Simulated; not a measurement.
# Ge (Fd-3m, 2 atoms in the cell): optical mode 1, doublet against strain, fitted and tested on a withheld row

System: Ge (Fd-3m, 2 atoms in the cell), 2 Ge in the cell. From the study “Ge (Fd-3m, 2 atoms in the cell): modes against uniaxial strain along [001]”.

Method: DFT r2SCAN, scalar-relativistic, plane waves, PAW; PAW set soft_1. Settings shared by all rows: cutoff 500 eV, 12×12×12 k-mesh, Gaussian occupations, smearing width 0.02 eV. These are harmonic frequencies at zero temperature: anharmonic shifts, linewidths and thermal expansion are left out. The PAW files were made for PBE; the program adapts parts of them to the functional of the run, but their partial waves stay those of PBE, an approximation that was not tested in this session. Only the zone centre was solved, so an instability at another wavevector cannot show here. The k mesh is shifted off Γ, so the gap on the mesh misses a band edge that lies there. The shift also lowers the symmetry that the program can use, which splits degenerate modes slightly; labels are left out.

Optical modes are counted from below at rest and tracked from member to member by their patterns, and modes that stay within 0.3 cm⁻¹ of each other stand once; labels, where given, are those at rest; the edges not held and the atoms are relaxed in each cell; all runs use 12×12×12 k points and Gaussian smearing of 0.02 eV.

Results; the value marked ? is withheld:

| strain (%) | optical mode 1, doublet (cm⁻¹) |
| --- | --- |
| -4 | 301.54 |
| -3 | ? |
| -2 | 299.08 |
| -1 | 297.61 |
| 0 | 295.99 |
| 1 | 294.23 |
| 2 | 292.33 |
| 3 | 290.30 |
| 4 | 288.11 |

Fit the rows given and predict the optical mode 1, doublet at strain = -3 %.

**Law.** A mode that keeps its pattern shifts smoothly with strain, linearly at first; a cubic holds the slope and its change. In symbols, ω = c0 + c1 x + c2 x² + c3 x³, x in %, with optical mode 1, doublet in cm⁻¹.

**Fit.** Least squares on 8 rows gives c0 = 295.994, c1 = -1.6885, c2 = -0.072892 and c3 = 6.3796e-4.

| strain (%) | computed | fit | computed − fit |
| --- | --- | --- | --- |
| -4 | 301.54 | 301.541 | -0.001 |
| -2 | 299.08 | 299.074 | 0.006 |
| -1 | 297.61 | 297.609 | 0.001 |
| 0 | 295.99 | 295.994 | -0.004 |
| 1 | 294.23 | 294.233 | -0.003 |
| 2 | 292.33 | 292.331 | -0.001 |
| 3 | 290.30 | 290.290 | 0.010 |
| 4 | 288.11 | 288.115 | -0.005 |

At zero strain the mode shifts by -1.69 cm⁻¹, or -0.57 %, for each percent of strain.

**Prediction.** At strain = -3 % the law predicts 300.386 cm⁻¹. The computed value is 300.39 cm⁻¹, within one unit of its last digit of the prediction. The row lies between fitted rows, so this is an interpolation. The miss is of the size of the rounding of the printed values.

Measured cost of this study's runs, whether or not they are used above (r2SCAN, Ge, 2 atoms, k-mesh 12×12×12, cutoff 500 eV), all on 4 threads of Arm Neoverse V1, shared host:

| run | runs | wall time |
| --- | --- | --- |
| cell relaxation | 10 | 7.8 to 51 s each |
| DFPT phonons | 9 | 47 s to 2.9 min each |

[Hosts, paths, dates, database ids (printed as entryN), source tags and the programs' standing remarks are cut or masked in the printed files.]
